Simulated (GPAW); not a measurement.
# Near-edge structure at the O K edge of BaO (P6_3/mmc)

What does one-electron theory with a core hole give for the O K edge of BaO (P6_3/mmc)?

Program: GPAW 26.7.0. Level of theory: X-ray absorption from dipole matrix elements to empty bands, plane-wave PAW LDA. Results are calculated unless marked as measured.

Report form: the programs' logs are mostly left out.

## Step 1: Set-up

Symmetry: P6_3/mmc, No. 194, hexagonal system. The conventional cell has a = 3.819 Å, b = 3.819 Å, c = 6.654 Å, α = 90.00°, β = 90.00°, γ = 120.00°. Nearest to Ba lie 6 O at 2.76 Å. Nearest to O lie 6 Ba at 2.76 Å. Farther neighbours and most contacts between anions are not listed.

Coordinates:

```cif
data_structure
_symmetry_space_group_name_H-M 'P6_3/mmc'
_symmetry_Int_Tables_number 194
_cell_length_a 3.8186
_cell_length_b 3.8186
_cell_length_c 6.6542
_cell_angle_alpha 90.000
_cell_angle_beta 90.000
_cell_angle_gamma 120.000
_cell_volume 84.03
loop_
_atom_site_label
_atom_site_type_symbol
_atom_site_symmetry_multiplicity
_atom_site_Wyckoff_symbol
_atom_site_fract_x
_atom_site_fract_y
_atom_site_fract_z
_atom_site_occupancy
Ba1 Ba 2 c 0.66667 0.33333 0.75000 1
O1 O 2 a 0.00000 0.00000 0.00000 1
```

## Step 2: Ground state of the crystal

A plain self-consistent run shows whether there is a gap, which decides the set-up of the core-hole run.

The input, scf.py:

```python
import numpy as np
from ase import Atoms
from ase.parallel import parprint, paropen
from gpaw import GPAW, PW, FermiDirac, Mixer, MixerDif, setup_paths
from gpaw.test import gen
setup_paths.insert(0, '.')
gen('O', name='nch1s', xcname='LDA', corehole=(1, 0, 0), write_xml=True)
from gpaw.mpi import world
world.barrier()

atoms = Atoms('Ba2O2',
    cell=[[3.81863346, 0, 0],
     [-1.90931673, 3.30703359, 0],
     [0, 0, 6.65419919]],
    scaled_positions=[[0.66666667, 0.33333333, 0.75],
     [0.33333333, 0.66666667, 0.25],
     [0, 0, 0],
     [0, 0, 0.5]],
    pbc=True)
atoms.calc = calc = GPAW(legacy_gpaw=True, mode=PW(500), xc='LDA', setups={2: 'nch1s'},
    kpts={'size': (8, 8, 4), 'gamma': True}, occupations=FermiDirac(0.05),
    charge=0, mixer=Mixer(0.1, 5, 50), maxiter=150,
    convergence={'density': 0.0001}, txt='scf.txt')
energy = atoms.get_potential_energy() + calc.get_reference_energy()
ef = calc.get_fermi_level()
out = dict(energy=energy, fermi=ef, forces=atoms.get_forces().tolist())
parprint(f'all-electron energy {energy:.4f} eV, Fermi level {ef:.4f} eV')
ev = np.array([[calc.get_eigenvalues(k, s) for k in range(len(calc.get_ibz_k_points()))] for s in range(calc.get_number_of_spins())])
out['homo'], out['lumo'], out['counts'] = ev[ev < ef].max(), ev[ev > ef].min(), sorted(set((ev < ef).sum((0, 2)).tolist()))
out['filled'] = (ev[:, 0] < ef).sum(1).tolist()
import json
with paropen('out.json', 'w') as f:
    json.dump(out, f)
```

Run with:

```sh
OMP_NUM_THREADS=1 mpirun -n 2 gpaw python scf.py
```

It took 62 s on 2 MPI ranks of Arm Neoverse N1, shared host; peak memory 0.22 GiB; 2.1 min of CPU time.

The mesh shows a gap of 2.27 eV, so the hole is first treated in a charged cell, without the excited electron.

## Step 3: Spectrum without a core hole, O atom 3

This cheap baseline ignores the attraction of the hole: it shows the absorber's empty states as they are in the ground state. The data set with a hole of occupation 0 only carries the core orbital.

The absorber has 6 Ba at 2.76 Å (octahedral, site symmetry -3m).

The input, xas.py:

```python
import numpy as np
from ase import Atoms
from ase.parallel import parprint, paropen
from gpaw import GPAW, PW, FermiDirac, Mixer, MixerDif, setup_paths
from gpaw.test import gen
setup_paths.insert(0, '.')
gen('O', name='nch1s', xcname='LDA', corehole=(1, 0, 0), write_xml=True)
from gpaw.mpi import world
world.barrier()

atoms = Atoms('Ba2O2',
    cell=[[3.81863346, 0, 0],
     [-1.90931673, 3.30703359, 0],
     [0, 0, 6.65419919]],
    scaled_positions=[[0.66666667, 0.33333333, 0.75],
     [0.33333333, 0.66666667, 0.25],
     [0, 0, 0],
     [0, 0, 0.5]],
    pbc=True)
atoms.calc = calc = GPAW(legacy_gpaw=True, mode=PW(500), xc='LDA', setups={2: 'nch1s'},
    kpts={'size': (8, 8, 4), 'gamma': True}, occupations=FermiDirac(0.02),
    charge=0, mixer=Mixer(0.1, 5, 50), maxiter=150,
    convergence={'density': 0.0001}, txt='scf.txt')
energy = atoms.get_potential_energy() + calc.get_reference_energy()
ef = calc.get_fermi_level()
out = dict(energy=energy, fermi=ef, forces=atoms.get_forces().tolist())
parprint(f'all-electron energy {energy:.4f} eV, Fermi level {ef:.4f} eV')
ev = np.array([[calc.get_eigenvalues(k, s) for k in range(len(calc.get_ibz_k_points()))] for s in range(calc.get_number_of_spins())])
out['homo'], out['lumo'], out['counts'] = ev[ev < ef].max(), ev[ev > ef].min(), sorted(set((ev < ef).sum((0, 2)).tolist()))
out['filled'] = (ev[:, 0] < ef).sum(1).tolist()

from ase.units import Ha
from gpaw.xas import dipole_matrix_elements
nb = int(calc.get_number_of_electrons() / 2) + 53
top, nb = nb, nb + 8 + nb // 12
nscf = calc.fixed_density(kpts={'size': (6, 6, 3), 'gamma': True}, nbands=nb,
    convergence={'bands': top, 'eigenstates': 1e-5}, maxiter=60, txt='nscf.txt')
cell = atoms.cell.array
ops = [cell.T @ U.T @ np.linalg.inv(cell.T) for U in nscf.wfs.kd.symmetry.op_scc]
filled = [16]  # bands filled in the ground state, by spin
E = np.arange(-25, 34, 0.1)
fwhm = np.interp(E, [4, 25], [0.9, 3.5])
Y, X, zero, highest = 0, 0, 1e9, 1e9
for spin in range(nscf.get_number_of_spins()):
    wfs = nscf.wfs
    A = dipole_matrix_elements(wfs.setups[2])
    eps = np.zeros((wfs.kd.nibzkpts, nb))
    d = np.zeros((3, A.shape[1], wfs.kd.nibzkpts, nb), complex)
    for kpt in wfs.kpt_u:
        if kpt.s == spin and 2 in kpt.P_ani:
            eps[kpt.k] = kpt.eps_n * Ha
            d[:, :, kpt.k] = (kpt.weight * wfs.nspins / 2) ** 0.5 * np.inner(A, kpt.P_ani[2])
    world.sum(eps)
    world.sum(d)
    T = np.einsum('amkn,bmkn->abkn', d, d.conj()).real
    T = sum(np.einsum('ai,ijkn,bj->abkn', R, T, R) for R in ops) / len(ops)
    empty = np.ones_like(eps, bool) & (np.arange(nb) >= filled[spin])
    zero, highest = min(zero, eps[empty].min()), min(highest, eps[:, top - 1].min())
    lines = [(eps, T, empty)] if spin == 0 else lines + [(eps, T, empty)]
for eps, T, empty in lines:
    f = np.einsum('aakn->akn', T).reshape(3, -1)
    x = eps.ravel() - zero
    w = np.interp(x, E, fwhm) / 2.35482
    g = np.exp(-0.5 * ((E[:, None] - x) / w) ** 2) / (w * (2 * np.pi) ** 0.5)
    Y = Y + (f * empty.ravel()) @ g.T
    X = X + (f * ~empty.ravel()) @ g.T
out.update(E=E.round(2).tolist(), xas=Y.tolist(), xes=X.tolist(), zero=zero, valid=highest - zero, nk=len(eps), nb=nb)
for i in range(0, len(E), 10):
    parprint(f'{E[i]:7.2f}', *(f'{v:10.3e}' for v in Y[:, i]))
import json
with paropen('out.json', 'w') as f:
    json.dump(out, f)
```

Run with:

```sh
OMP_NUM_THREADS=1 mpirun -n 2 gpaw python xas.py
```

The job ended after 2 min (2 MPI ranks; peak memory 0.32 GiB).

The O K spectrum, O atom 3, no core hole (energy from the lowest empty level; intensity scaled to a mean of 1 over the first 20 eV; polarised curves are means over the symmetry-equivalent atoms):

```tsv
E (eV)	isotropic	ε ⊥ c	ε ∥ c
-2.0	0.00	0.00	0.00
-1.5	0.00	0.00	0.00
-1.0	0.00	0.00	0.00
-0.5	0.00	0.00	0.00
0.0	0.03	0.01	0.07
0.5	0.19	0.05	0.48
1.0	0.42	0.15	0.95
1.5	0.72	0.48	1.20
2.0	1.24	1.18	1.37
2.5	1.54	1.85	0.91
3.0	1.59	2.09	0.59
3.5	1.59	1.99	0.81
4.0	1.61	1.67	1.50
4.5	1.78	1.79	1.77
5.0	2.06	2.20	1.79
5.5	2.04	2.11	1.90
6.0	1.68	1.56	1.93
6.5	1.42	1.29	1.70
7.0	1.20	1.09	1.43
7.5	0.88	0.76	1.13
8.0	0.62	0.49	0.87
8.5	0.61	0.45	0.91
9.0	0.75	0.56	1.12
9.5	0.84	0.69	1.15
10.0	0.88	0.84	0.98
10.5	0.92	0.97	0.82
11.0	0.91	0.99	0.76
11.5	0.84	0.88	0.74
12.0	0.75	0.77	0.71
12.5	0.71	0.72	0.69
13.0	0.77	0.79	0.73
13.5	0.89	0.91	0.85
14.0	1.01	1.03	0.98
14.5	1.06	1.07	1.03
15.0	1.02	1.03	1.00
15.5	0.94	0.95	0.93
16.0	0.88	0.89	0.86
16.5	0.84	0.86	0.80
17.0	0.81	0.85	0.73
17.5	0.77	0.83	0.65
18.0	0.72	0.79	0.57
18.5	0.67	0.75	0.52
19.0	0.65	0.72	0.50
19.5	0.66	0.73	0.54
20.0	0.71	0.76	0.62
20.5	0.78	0.81	0.72
21.0	0.84	0.85	0.83
21.5	0.89	0.87	0.93
22.0	0.90	0.86	0.99
22.5	0.89	0.83	1.00
23.0	0.86	0.81	0.96
23.5	0.82	0.79	0.89
24.0	0.78	0.77	0.81
24.5	0.74	0.74	0.73
25.0	0.70	0.71	0.67
25.5	0.66	0.67	0.63
26.0	0.63	0.63	0.62
26.5	0.61	0.59	0.63
27.0	0.60	0.56	0.67
27.5	0.61	0.55	0.72
28.0	0.63	0.56	0.77
28.5	0.65	0.57	0.81
29.0	0.68	0.60	0.84
29.5	0.70	0.62	0.84
30.0	0.70	0.64	0.82
30.5	0.69	0.65	0.78
31.0	0.67	0.64	0.72
```

Main maxima below 24 eV (height): 2.8 eV (1.61), 5.2 eV (2.10), 10.7 eV (0.93), 14.5 eV (1.06) and 22.0 eV (0.90). A K edge sees empty p states on the absorber.

The same matrix elements for filled bands give the O K emission of O atom 3 (ground-state approximation; energy from the lowest empty level, largest value 1):

```tsv
E (eV)	emission
-24.00	0.00
-23.25	0.00
-22.50	0.00
-21.75	0.00
-21.00	0.00
-20.25	0.00
-19.50	0.00
-18.75	0.00
-18.00	0.00
-17.25	0.00
-16.50	0.00
-15.75	0.00
-15.00	0.00
-14.25	0.00
-13.50	0.01
-12.75	0.01
-12.00	0.00
-11.25	0.00
-10.50	0.00
-9.75	0.00
-9.00	0.00
-8.25	0.00
-7.50	0.00
-6.75	0.00
-6.00	0.00
-5.25	0.00
-4.50	0.11
-3.75	0.65
-3.00	0.95
-2.25	0.27
-1.50	0.01
-0.75	0.00
0.00	0.00
0.75	0.00
1.50	0.00
2.25	0.00
3.00	0.00
```

Emission maxima: -3.2 eV (1.00).

## Step 4: Reference energy of the supercell

The photon energy needs a difference of total energies, so the cell and mesh of the coming hole run are first run without a hole.

scf.py: that of step 2 with these lines changed.

```diff
@@ -10,13 +10,21 @@
 
-atoms = Atoms('Ba2O2',
-    cell=[[3.81863346, 0, 0],
-     [-1.90931673, 3.30703359, 0],
+atoms = Atoms('Ba6O6',
+    cell=[[0, 6.61406717, 0],
+     [-5.72795019, 3.30703359, 0],
      [0, 0, 6.65419919]],
-    scaled_positions=[[0.66666667, 0.33333333, 0.75],
-     [0.33333333, 0.66666667, 0.25],
+    scaled_positions=[[0.33333333, 0.66666667, 0.75],
+     [0.66666667, 0, 0.75],
+     [0, 0.33333333, 0.75],
+     [0.33333333, 0, 0.25],
+     [0.66666667, 0.33333333, 0.25],
+     [0, 0.66666667, 0.25],
      [0, 0, 0],
-     [0, 0, 0.5]],
+     [0.33333333, 0.33333333, 0],
+     [0.66666667, 0.66666667, 0],
+     [0, 0, 0.5],
+     [0.33333333, 0.33333333, 0.5],
+     [0.66666667, 0.66666667, 0.5]],
     pbc=True)
-atoms.calc = calc = GPAW(legacy_gpaw=True, mode=PW(500), xc='LDA', setups={2: 'nch1s'},
-    kpts={'size': (8, 8, 4), 'gamma': True}, occupations=FermiDirac(0.05),
+atoms.calc = calc = GPAW(legacy_gpaw=True, mode=PW(500), xc='LDA', setups={6: 'nch1s'},
+    kpts={'size': (3, 3, 3), 'gamma': True}, occupations=FermiDirac(0.02),
     charge=0, mixer=Mixer(0.1, 5, 50), maxiter=150,
```

Run with:

```sh
OMP_NUM_THREADS=1 mpirun -n 2 gpaw python scf.py
```

It took 3 min on 2 MPI ranks; peak memory 0.32 GiB; 6.1 min of CPU time.

Reference energy: -1338891.392 eV with the cores included.

## Step 5: Spectrum with FCH, O atom 3

The holes are 6.6 Å apart. In GPAW the data set carries the hole's charge, so charge=0 means a charged cell and charge=-1 a neutral one. The excited electron is left out and a uniform background balances the charge. After the field has converged, empty bands are computed with the density fixed and the dipole matrix elements are summed.

xas.py: that of step 3 with these lines changed.

```diff
@@ -6,3 +6,3 @@
 setup_paths.insert(0, '.')
-gen('O', name='nch1s', xcname='LDA', corehole=(1, 0, 0), write_xml=True)
+gen('O', name='fch1s', xcname='LDA', corehole=(1, 0, 1), write_xml=True)
 from gpaw.mpi import world
@@ -10,13 +10,21 @@
 
-atoms = Atoms('Ba2O2',
-    cell=[[3.81863346, 0, 0],
-     [-1.90931673, 3.30703359, 0],
+atoms = Atoms('Ba6O6',
+    cell=[[0, 6.61406717, 0],
+     [-5.72795019, 3.30703359, 0],
      [0, 0, 6.65419919]],
-    scaled_positions=[[0.66666667, 0.33333333, 0.75],
-     [0.33333333, 0.66666667, 0.25],
+    scaled_positions=[[0.33333333, 0.66666667, 0.75],
+     [0.66666667, 0, 0.75],
+     [0, 0.33333333, 0.75],
+     [0.33333333, 0, 0.25],
+     [0.66666667, 0.33333333, 0.25],
+     [0, 0.66666667, 0.25],
      [0, 0, 0],
-     [0, 0, 0.5]],
+     [0.33333333, 0.33333333, 0],
+     [0.66666667, 0.66666667, 0],
+     [0, 0, 0.5],
+     [0.33333333, 0.33333333, 0.5],
+     [0.66666667, 0.66666667, 0.5]],
     pbc=True)
-atoms.calc = calc = GPAW(legacy_gpaw=True, mode=PW(500), xc='LDA', setups={2: 'nch1s'},
-    kpts={'size': (8, 8, 4), 'gamma': True}, occupations=FermiDirac(0.02),
+atoms.calc = calc = GPAW(legacy_gpaw=True, mode=PW(500), xc='LDA', setups={6: 'fch1s'},
+    kpts={'size': (3, 3, 3), 'gamma': True}, occupations=FermiDirac(0.02),
     charge=0, mixer=Mixer(0.1, 5, 50), maxiter=150,
@@ -33,5 +41,5 @@
 from gpaw.xas import dipole_matrix_elements
-nb = int(calc.get_number_of_electrons() / 2) + 53
+nb = int(calc.get_number_of_electrons() / 2) + 153
 top, nb = nb, nb + 8 + nb // 12
-nscf = calc.fixed_density(kpts={'size': (6, 6, 3), 'gamma': True}, nbands=nb,
+nscf = calc.fixed_density(kpts={'size': (4, 4, 3), 'gamma': True}, nbands=nb,
     convergence={'bands': top, 'eigenstates': 1e-5}, maxiter=60, txt='nscf.txt')
@@ -39,4 +47,4 @@
 ops = [cell.T @ U.T @ np.linalg.inv(cell.T) for U in nscf.wfs.kd.symmetry.op_scc]
-filled = [16]  # bands filled in the ground state, by spin
-E = np.arange(-25, 34, 0.1)
+filled = [48]  # bands filled in the ground state, by spin
+E = np.arange(-6, 34, 0.1)
 fwhm = np.interp(E, [4, 25], [0.9, 3.5])
@@ -45,3 +53,3 @@
     wfs = nscf.wfs
-    A = dipole_matrix_elements(wfs.setups[2])
+    A = dipole_matrix_elements(wfs.setups[6])
     eps = np.zeros((wfs.kd.nibzkpts, nb))
@@ -49,5 +57,5 @@
     for kpt in wfs.kpt_u:
-        if kpt.s == spin and 2 in kpt.P_ani:
+        if kpt.s == spin and 6 in kpt.P_ani:
             eps[kpt.k] = kpt.eps_n * Ha
-            d[:, :, kpt.k] = (kpt.weight * wfs.nspins / 2) ** 0.5 * np.inner(A, kpt.P_ani[2])
+            d[:, :, kpt.k] = (kpt.weight * wfs.nspins / 2) ** 0.5 * np.inner(A, kpt.P_ani[6])
     world.sum(eps)
```

Run with:

```sh
OMP_NUM_THREADS=1 mpirun -n 2 gpaw python xas.py
```

Elapsed: 19 min, on 2 MPI ranks; peak memory 0.75 GiB; 38 min of CPU time.

The O K spectrum, O atom 3, full core hole (charged cell) (energy from the lowest empty level; intensity scaled to a mean of 1 over the first 20 eV; polarised curves are means over the symmetry-equivalent atoms):

```tsv
E (eV)	isotropic	ε ⊥ c	ε ∥ c
-2.0	0.00	0.00	0.00
-1.0	0.00	0.00	0.00
0.0	0.03	0.01	0.08
1.0	0.51	0.26	1.01
2.0	1.75	2.07	1.10
3.0	1.61	2.00	0.84
4.0	1.73	1.58	2.02
5.0	1.67	1.66	1.69
6.0	1.12	0.97	1.41
7.0	0.78	0.63	1.09
8.0	0.54	0.40	0.83
9.0	0.75	0.68	0.89
10.0	0.90	0.97	0.75
11.0	0.93	0.98	0.81
12.0	0.86	0.90	0.80
13.0	0.95	1.00	0.86
14.0	1.09	1.11	1.06
15.0	0.97	0.99	0.93
16.0	0.91	0.94	0.85
17.0	0.91	0.98	0.77
18.0	0.77	0.86	0.59
19.0	0.73	0.78	0.64
20.0	0.89	0.87	0.92
21.0	1.03	0.97	1.17
22.0	1.02	0.95	1.16
23.0	0.89	0.86	0.94
24.0	0.77	0.79	0.75
25.0	0.72	0.73	0.70
26.0	0.71	0.68	0.77
27.0	0.73	0.66	0.88
28.0	0.77	0.68	0.96
29.0	0.79	0.71	0.95
30.0	0.77	0.74	0.84
```

Main maxima below 24 eV (height): 2.4 eV (1.96), 4.5 eV (1.81), 10.7 eV (0.93), 14.0 eV (1.09) and 21.4 eV (1.05). 

The hole costs E(hole) − E(ground) = 524.02 eV, and the lowest empty level of the hole cell on the spectrum's mesh lies at 9.29 eV, which puts the zero at 533.31 eV. One term is added: -8.83 eV, since the hole is spin-paired here and a spin-polarised one costs that much less in the free atom (computed apart). The photon energy is then 524.48 eV. The functional and the charged cell's background leave an error in such absolute values: in the free atom LDA prices this hole 4.1 eV below PBE (computed apart), and PBE is itself good to a few eV.

## Step 6: Cell without a hole, the energy reference

The cell and mesh change for the next run, so it gets a reference energy of its own.

scf.py: that of step 4 with these lines changed.

```diff
@@ -10,21 +10,13 @@
 
-atoms = Atoms('Ba6O6',
-    cell=[[0, 6.61406717, 0],
-     [-5.72795019, 3.30703359, 0],
-     [0, 0, 6.65419919]],
-    scaled_positions=[[0.33333333, 0.66666667, 0.75],
-     [0.66666667, 0, 0.75],
-     [0, 0.33333333, 0.75],
-     [0.33333333, 0, 0.25],
-     [0.66666667, 0.33333333, 0.25],
-     [0, 0.66666667, 0.25],
+atoms = Atoms('Ba2O2',
+    cell=[[1.90931673, -3.30703359, 0],
+     [-1.90931673, -3.30703359, 0],
+     [0, 0, -6.65419919]],
+    scaled_positions=[[0.33333333, 0.33333333, 0.25],
+     [0.66666667, 0.66666667, 0.75],
      [0, 0, 0],
-     [0.33333333, 0.33333333, 0],
-     [0.66666667, 0.66666667, 0],
-     [0, 0, 0.5],
-     [0.33333333, 0.33333333, 0.5],
-     [0.66666667, 0.66666667, 0.5]],
+     [0, 0, 0.5]],
     pbc=True)
-atoms.calc = calc = GPAW(legacy_gpaw=True, mode=PW(500), xc='LDA', setups={6: 'nch1s'},
-    kpts={'size': (3, 3, 3), 'gamma': True}, occupations=FermiDirac(0.02),
+atoms.calc = calc = GPAW(legacy_gpaw=True, mode=PW(500), xc='LDA', setups={2: 'nch1s'},
+    kpts={'size': (5, 5, 3), 'gamma': True}, occupations=FermiDirac(0.02),
     charge=0, mixer=Mixer(0.1, 5, 50), maxiter=150,
```

Run with:

```sh
OMP_NUM_THREADS=1 mpirun -n 2 gpaw python scf.py
```

The job ended after 17 s (2 MPI ranks; peak memory 0.19 GiB; 34 s of CPU time).

## Step 7: Spectrum with FCH, O atom 3

A smaller cell brings the holes closer; here they are 3.8 Å apart.

Changed against the first core-hole run: supercell atoms from 12 to 4; the field's mesh follows (3×3×3 to 5×5×3).

xas.py: that of step 5 with these lines changed.

```diff
@@ -10,21 +10,13 @@
 
-atoms = Atoms('Ba6O6',
-    cell=[[0, 6.61406717, 0],
-     [-5.72795019, 3.30703359, 0],
-     [0, 0, 6.65419919]],
-    scaled_positions=[[0.33333333, 0.66666667, 0.75],
-     [0.66666667, 0, 0.75],
-     [0, 0.33333333, 0.75],
-     [0.33333333, 0, 0.25],
-     [0.66666667, 0.33333333, 0.25],
-     [0, 0.66666667, 0.25],
+atoms = Atoms('Ba2O2',
+    cell=[[1.90931673, -3.30703359, 0],
+     [-1.90931673, -3.30703359, 0],
+     [0, 0, -6.65419919]],
+    scaled_positions=[[0.33333333, 0.33333333, 0.25],
+     [0.66666667, 0.66666667, 0.75],
      [0, 0, 0],
-     [0.33333333, 0.33333333, 0],
-     [0.66666667, 0.66666667, 0],
-     [0, 0, 0.5],
-     [0.33333333, 0.33333333, 0.5],
-     [0.66666667, 0.66666667, 0.5]],
+     [0, 0, 0.5]],
     pbc=True)
-atoms.calc = calc = GPAW(legacy_gpaw=True, mode=PW(500), xc='LDA', setups={6: 'fch1s'},
-    kpts={'size': (3, 3, 3), 'gamma': True}, occupations=FermiDirac(0.02),
+atoms.calc = calc = GPAW(legacy_gpaw=True, mode=PW(500), xc='LDA', setups={2: 'fch1s'},
+    kpts={'size': (5, 5, 3), 'gamma': True}, occupations=FermiDirac(0.02),
     charge=0, mixer=Mixer(0.1, 5, 50), maxiter=150,
@@ -41,5 +33,5 @@
 from gpaw.xas import dipole_matrix_elements
-nb = int(calc.get_number_of_electrons() / 2) + 153
+nb = int(calc.get_number_of_electrons() / 2) + 53
 top, nb = nb, nb + 8 + nb // 12
-nscf = calc.fixed_density(kpts={'size': (4, 4, 3), 'gamma': True}, nbands=nb,
+nscf = calc.fixed_density(kpts={'size': (6, 6, 3), 'gamma': True}, nbands=nb,
     convergence={'bands': top, 'eigenstates': 1e-5}, maxiter=60, txt='nscf.txt')
@@ -47,3 +39,3 @@
 ops = [cell.T @ U.T @ np.linalg.inv(cell.T) for U in nscf.wfs.kd.symmetry.op_scc]
-filled = [48]  # bands filled in the ground state, by spin
+filled = [16]  # bands filled in the ground state, by spin
 E = np.arange(-6, 34, 0.1)
@@ -53,3 +45,3 @@
     wfs = nscf.wfs
-    A = dipole_matrix_elements(wfs.setups[6])
+    A = dipole_matrix_elements(wfs.setups[2])
     eps = np.zeros((wfs.kd.nibzkpts, nb))
@@ -57,5 +49,5 @@
     for kpt in wfs.kpt_u:
-        if kpt.s == spin and 6 in kpt.P_ani:
+        if kpt.s == spin and 2 in kpt.P_ani:
             eps[kpt.k] = kpt.eps_n * Ha
-            d[:, :, kpt.k] = (kpt.weight * wfs.nspins / 2) ** 0.5 * np.inner(A, kpt.P_ani[6])
+            d[:, :, kpt.k] = (kpt.weight * wfs.nspins / 2) ** 0.5 * np.inner(A, kpt.P_ani[2])
     world.sum(eps)
```

Run with:

```sh
OMP_NUM_THREADS=1 mpirun -n 2 gpaw python xas.py
```

Wall time 79 s (2 MPI ranks); peak memory 0.28 GiB; 2.6 min of CPU time.

These settings depart from the first run's and aren't meant as converged.

The scaled spectrum changes by 15 % r.m.s. Another feature, at 4.8 eV (2.02), becomes the highest below 16 eV; the one at 2.4 eV (1.96) is now at 2.0 eV (1.93).

```tsv
E (eV)	first run	this run
-2.0	0.00	0.00
-0.5	0.00	0.00
1.0	0.51	0.56
2.5	1.94	1.23
4.0	1.73	1.86
5.5	1.42	1.50
7.0	0.78	0.69
8.5	0.61	0.67
10.0	0.90	0.94
11.5	0.90	0.78
13.0	0.95	1.03
14.5	1.05	1.10
16.0	0.91	0.92
17.5	0.84	0.81
19.0	0.73	0.74
20.5	0.98	0.95
22.0	1.02	0.98
23.5	0.82	0.85
25.0	0.72	0.74
26.5	0.72	0.68
28.0	0.77	0.75
29.5	0.79	0.82
```

[end of part 1 of 2]

[Logs are printed without paths, hosts, clocks, repeated set-up lines and the standing remarks that a program may print on its own settings, such as how far it seeks lower states.]

[Hosts, paths, dates, database ids (printed as entryN), source tags and the programs' standing remarks are cut or masked in the printed files.]

[Lists of maxima count a maximum above −3 eV only where it reaches 4 % of the highest in the window and stands out from its surroundings by 2 % of it (1.5 % where it reaches 55 %); shoulders and weaker maxima are passed over, and of the rest the first, up to two pre-edge ones and the few strongest are named.]
